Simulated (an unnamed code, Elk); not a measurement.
## BaHfP2 (model structure): what the settings do to the optical spectrum

Aim: to see which settings the spectrum of BaHfP2 (model structure) depends on. The structure is a model built here, which may or may not match a known phase. It was built so: All N replaced by P and Sr replaced by Ba in the R-3m structure of SrHfN2. The cell is first relaxed with the unnamed code.

Calculated with Elk 11.2.3 (patched build); DFT, PBE, all-electron APW+lo, Dirac cores, scalar-relativistic bands, independent-particle optical response without local fields.

### Step 1. Starting point

It takes space group R-3m (No. 166, trigonal). The conventional cell has a = 3.900 Å, b = 3.900 Å, c = 20.639 Å, α = 90.00°, β = 90.00°, γ = 120.00°. Hf has 6 P at 2.63 Å nearest. Ba has 6 P at 3.06 Å nearest. P has 3 Hf at 2.63 Å and 3 Ba at 3.06 Å nearest. All N replaced by P and Sr replaced by Ba in the R-3m structure of SrHfN2. Farther neighbours are not listed.

### Step 2. Relaxation

The structure was built or cut out here, so it is relaxed before any spectrum is computed.

This step: DFT, PBE, plane-wave PAW, default files, scalar-relativistic, relaxation (unnamed code).

Input file input.yaml:

```yaml
crystal:
  lattice:
    - [1.9497858913, 1.1257094092, 6.87973097]
    - [-1.9497858913, 1.1257094092, 6.87973097]
    - [0.0, -2.2514188185, 6.87973097]
  atoms:
    - { symbol: Hf, position: [0.5, 0.5, 0.5] }
    - { symbol: Ba, position: [0.0, 0.0, 0.0] }
    - { symbol: P, position: [0.767368, 0.767368, 0.767368] }
    - { symbol: P, position: [0.232632, 0.232632, 0.232632] }
kpoints:
  mp_grid: { grid: [7, 7, 7] }
scf:
  occupations: { method: fermi_dirac, width: 0.05 }
hamiltonian:
  xc: pbe
output:
  forces: true
  stress: true
relax:
  f_tol: 0.02
  max_steps: 50
  cell: {}
```

Started as:

```
$ dft run input.yaml --threads 4 --pin off --max-ram 8192MiB --backend cpu --events-out ev --progress --plain --runs-dir out
```

Numbers of over 12 decimals in the logs are rounded to 6 here.

Output:

```text
[...]
cell:  # Å, volume = 98.1702 Å³
    - [1.982611, 1.144661, 7.209645]
    - [-1.982611, 1.144661, 7.209645]
    - [0, -2.289322, 7.209645]
  atoms:
    - { symbol: Hf, position: [0.500000, 0.500000, 0.5] }
    - { symbol: Ba, position: [0, 0, 0] }
    - { symbol: P, position: [0.768192, 0.768192, 0.768192] }
    - { symbol: P, position: [0.231808, 0.231808, 0.231808] }
[key lines of the parts left out:]
SCF converged after 6 iterations
Free energy (F): -23186.839457 eV
Fermi energy:    10.851679 eV
P = ⅓ Tr σ = 0.0155 GPa (0.155 kbar)
```

Run time: 17 s. Hardware: 4 threads of Arm Neoverse N1, shared host; peak memory 0.5 GiB.

The steps of the relaxation:

```csv
step,energy less that of the first step (eV),largest force component (eV/Å),pressure (GPa),volume (Å³)
1,0.0000,0.0354,7.27,90.60
2,-0.1761,0.0697,-0.87,99.31
3,-0.1797,0.0196,-0.09,98.25
4,-0.1798,0.0128,0.02,98.17
5,-0.1798,0.0001,0.00,98.17
6*,-0.1811,0.0004,0.02,98.17
```

Relaxation steps marked * repeat the geometry before them on a plane-wave basis chosen anew for their cell, so energy and pressure can jump there.

Forces are held to the 12 operations that the run works with; a distortion that breaks them can't arise in this run.

```csv
"conventional cell, symmetrised",before,after,change
a (Å),3.900,3.965,+1.7 %
b (Å),3.900,3.965,+1.7 %
c (Å),20.639,21.629,+4.8 %
volume (Å³/atom),22.65,24.54,+8.4 %
```

The atoms that moved most (Å, as changes of fractional coordinates times the final cell):

```csv
atom,dx,dy,dz,length
P3,0.000,0.000,0.018,0.018
P4,0.000,0.000,-0.018,0.018
```

The relaxed structure:

```xyz
4
Lattice="1.9826 1.1447 7.2096 -1.9826 1.1447 7.2096 0.0000 -2.2893 7.2096" Properties=species:S:1:pos:R:3 pbc="T T T"
Hf    0.0000    0.0000   10.8145
Ba    0.0000    0.0000    0.0000
P     0.0000    0.0000   16.6152
P     0.0000    0.0000    5.0138
```

The relaxation ends with a largest force component of 3.6e-4 eV/Å and a pressure of 0.02 GPa.

### Step 3. Ground state

First the ground state: is it a metal or has it a gap?

This step: DFT, PBE, all-electron APW+lo, Dirac cores, scalar-relativistic bands, ground state (Elk 11.2.3 (patched build)).

Input file elk.in:

```
tasks
  0
  120

xctype
  20

nempty
  14

lorbcnd
  .true.

rgkmax
  7.0

swidth
  0.0018375

maxscl
  100

epsengy
  1e-05

sppath
  './'

avec
  3.746591854709 2.163095815828 13.624253889543
  -3.746591854709 2.163095815828 13.624253889543
  0.000000000000 -4.326191631751 13.624253889528

atoms
  3
  'Hf.in'
  1
  0.500000000000 0.500000000000 0.500000000000   0.000 0.000 0.000
  'Ba.in'
  1
  1.000000000000 1.000000000000 1.000000000000   0.000 0.000 0.000
  'P.in'
  2
  0.768192299200 0.768192299200 0.768192299200   0.000 0.000 0.000
  0.231807700800 0.231807700800 0.231807700800   0.000 0.000 0.000

ngridk
  9 9 9
```

Started as:

```
$ OMP_NUM_THREADS=4 elk
```

Output:

```text
┌─────────────────────────┐
│ Elk code version 11.2.3 │
└─────────────────────────┘

All units are atomic (Hartree, Bohr, etc.)

┌─────────────────────────────────────────────────┐
│ Ground-state run starting from atomic densities │
└─────────────────────────────────────────────────┘

Lattice vectors :
   3.746591855       2.163095816       13.62425389
  -3.746591855       2.163095816       13.62425389
   0.000000000      -4.326191632       13.62425389

Reciprocal lattice vectors :
  0.8385201205      0.4841198173      0.1537254898
[...]
muffin-tins (core leakage)
  species : 1 (Hf)
[...]
species : 2 (Ba)
[...]
species : 3 (P)
   atom 1                    :    13.39056494     (  0.3140428104E-03)
   atom 2                    :    13.39056494     (  0.3140428104E-03)
 total in muffin-tins        :    150.8297397
 total calculated charge     :    157.9969848
 total charge                :    158.0000000
 error                       :   0.3015190578E-02

┌──────────────────────────────┐
│ Self-consistent loop stopped │
└──────────────────────────────┘

Warning : core states of species 3 leak from the muffin-tin :   0.3140428104E-03

Wrote STATE.OUT
[key lines of the parts left out:]
total energy                :     -23921.568599509
```

Read-outs, printed or worked out from the files:

| Item | Value |
| --- | --- |
| total energy | -23922 Ha |
| Fermi energy | 7.005 eV |
| DOS at the Fermi level | 0.7548 states/eV/cell |

There are states at the Fermi level within the smearing, so the occupations stay smeared and the carriers get a Drude term.

### Step 4. Independent particles

The spectrum is a sum over vertical transitions between filled and empty bands at the fixed density, so many empty bands are needed.

This step: DFT, PBE, all-electron APW+lo, Dirac cores, scalar-relativistic bands, independent-particle optical response without local fields (Elk 11.2.3 (patched build)).

elk.in, as its differences from that of step 3:

```diff
@@ -1,4 +1,10 @@
 tasks
-  0
-  120
+  121
+
+optcomp
+  1 1
+  3 3
+
+intraband
+  .true.
 
@@ -17,9 +23,7 @@
 swidth
-  0.0018375
+  0.0036749
 
-maxscl
-  100
-
-epsengy
-  1e-05
+wplot
+  400 100 0
+  0.0 0.80849
```

Started as:

```
$ OMP_NUM_THREADS=4 elk
```

Output:

```text
┌─────────────────────────────────┐
│ Elk code version 11.2.3 started │
└─────────────────────────────────┘

Info(readinput): the functional depends on the density's gradient
 muffin-tin radial points multiplied by    2.00000
 (not where nrmtscf is given)

┌────────────────────┐
│ Current task : 121 │
└────────────────────┘

Info(findsymcrys): atomic basis shift (lattice) :
  0.5000000000      0.5000000000      0.5000000000
See GEOMETRY.OUT for new atomic positions

Info(dielectric):
 dielectric tensor written to EPSILON_ij.OUT
 optical conductivity written to SIGMA_ij.OUT
 plasma frequency written to PLASMA_ij.OUT
 for components
  i = 1, j = 1
  i = 3, j = 3

┌──────────────────┐
│ Elk code stopped │
└──────────────────┘
```

This step gave:

| Property | Result |
| --- | --- |
| Drude plasma energy, first axis | 1.871 eV |

The Im ε has structure finer than the step of the table below, so its rows give means over 0.5 eV, whole bins alone (the curve runs from 0.330 to 21.9 eV). Peaks (eV: height): E ∥ x 1.05: 25.4, 4.13: 10.9; E ∥ z 1.10: 19.1, 4.29: 10.8.

Sum at mesh points, not converged in k. Im ε against photon energy; means over each step:

```csv
photon energy (eV),E ∥ x,E ∥ z
1.0,20.3,13.1
1.5,18.8,9.98
2.0,12.5,6.16
2.5,7.37,6.33
3.0,9.14,6.97
3.5,9.76,8.14
4.0,10.1,9.98
4.5,9.35,10.0
5.0,9.33,9.46
5.5,8.20,9.76
6.0,5.87,8.17
6.5,5.55,9.02
7.0,4.97,8.11
7.5,4.13,5.05
8.0,3.75,3.26
8.5,2.68,2.38
9.0,2.29,1.75
9.5,1.85,1.63
10.0,1.58,1.45
10.5,1.36,1.21
11.0,1.14,1.09
11.5,1.25,1.11
12.0,1.17,1.10
12.5,1.34,1.18
13.0,1.71,1.32
13.5,1.45,1.14
14.0,1.38,0.962
14.5,1.52,0.891
15.0,1.75,1.14
15.5,1.60,1.08
16.0,1.27,1.14
16.5,1.23,1.72
17.0,1.22,1.56
17.5,1.18,1.24
18.0,0.998,1.15
18.5,0.873,1.06
19.0,0.614,0.833
19.5,0.550,0.650
20.0,0.522,0.558
20.5,0.534,0.550
21.0,0.422,0.465
21.5,0.405,0.369
```

### Step 5. Loss at finite momentum

At finite momentum transfer the loss function −Im 1/ε shows plasmons and single-particle transitions.

This step: DFT, PBE, all-electron APW+lo, Dirac cores, scalar-relativistic bands, RPA, finite momentum transfer (Elk 11.2.3 (patched build)).

elk.in, as its differences from that of step 4:

```diff
@@ -1,10 +1,12 @@
 tasks
-  121
+  320
 
-optcomp
-  1 1
-  3 3
+fxctype
+  1
 
-intraband
-  .true.
+gmaxrf
+  2.2
+
+vecql
+  0.222222222222 0.000000000000 0.000000000000
 
@@ -27,3 +29,3 @@
   400 100 0
-  0.0 0.80849
+  0.0 1.10248
```

Started as:

```
$ OMP_NUM_THREADS=4 elk
```

Output:

```text
┌─────────────────────────────────┐
│ Elk code version 11.2.3 started │
└─────────────────────────────────┘

Info(readinput): the functional depends on the density's gradient
 muffin-tin radial points multiplied by    2.00000
 (not where nrmtscf is given)

┌────────────────────┐
│ Current task : 320 │
└────────────────────┘

Info(findsymcrys): atomic basis shift (lattice) :
  0.5000000000      0.5000000000      0.5000000000
See GEOMETRY.OUT for new atomic positions
```

The run was cut off at its time limit.

### Step 6. Results

```
Drude plasma energy, first axis : 1.87 eV
```

What this shows: Along x the bare Drude plasma energy is 1.9 eV; Re ε first rises through zero at 0.36 eV, far lower, because interband transitions screen the carriers. Im ε is 11 there, so the loss peak at that energy is weak. The carriers' damping of 0.1 eV is typed, not computed; at 0.8 eV the carriers give 5 % of Im ε along the first axis; the rest comes from the sum over bands, which at low energy also holds close bands and the noise of the mesh. Spin-orbit coupling is left out although heavy atoms are present. In the base run the sum runs over mesh points 0.21 Å⁻¹ apart with no interpolation, so peaks are partly noise of the mesh, and the Drude plasma energy, a sum over the Fermi surface, isn't converged. Besides steps told in other documents, this task had 1 step that ran out of time; those not told in a step above aren't shown.

[Machine, clock and banner lines and Python warnings are left out of the logs.]

[Logs are printed without paths, hosts, clocks, repeated set-up lines and the standing remarks that a program may print on its own settings, such as how far it seeks lower states.]

[Hosts, paths, dates, database ids (printed as entryN), source tags and the programs' standing remarks are cut or masked in the printed files.]
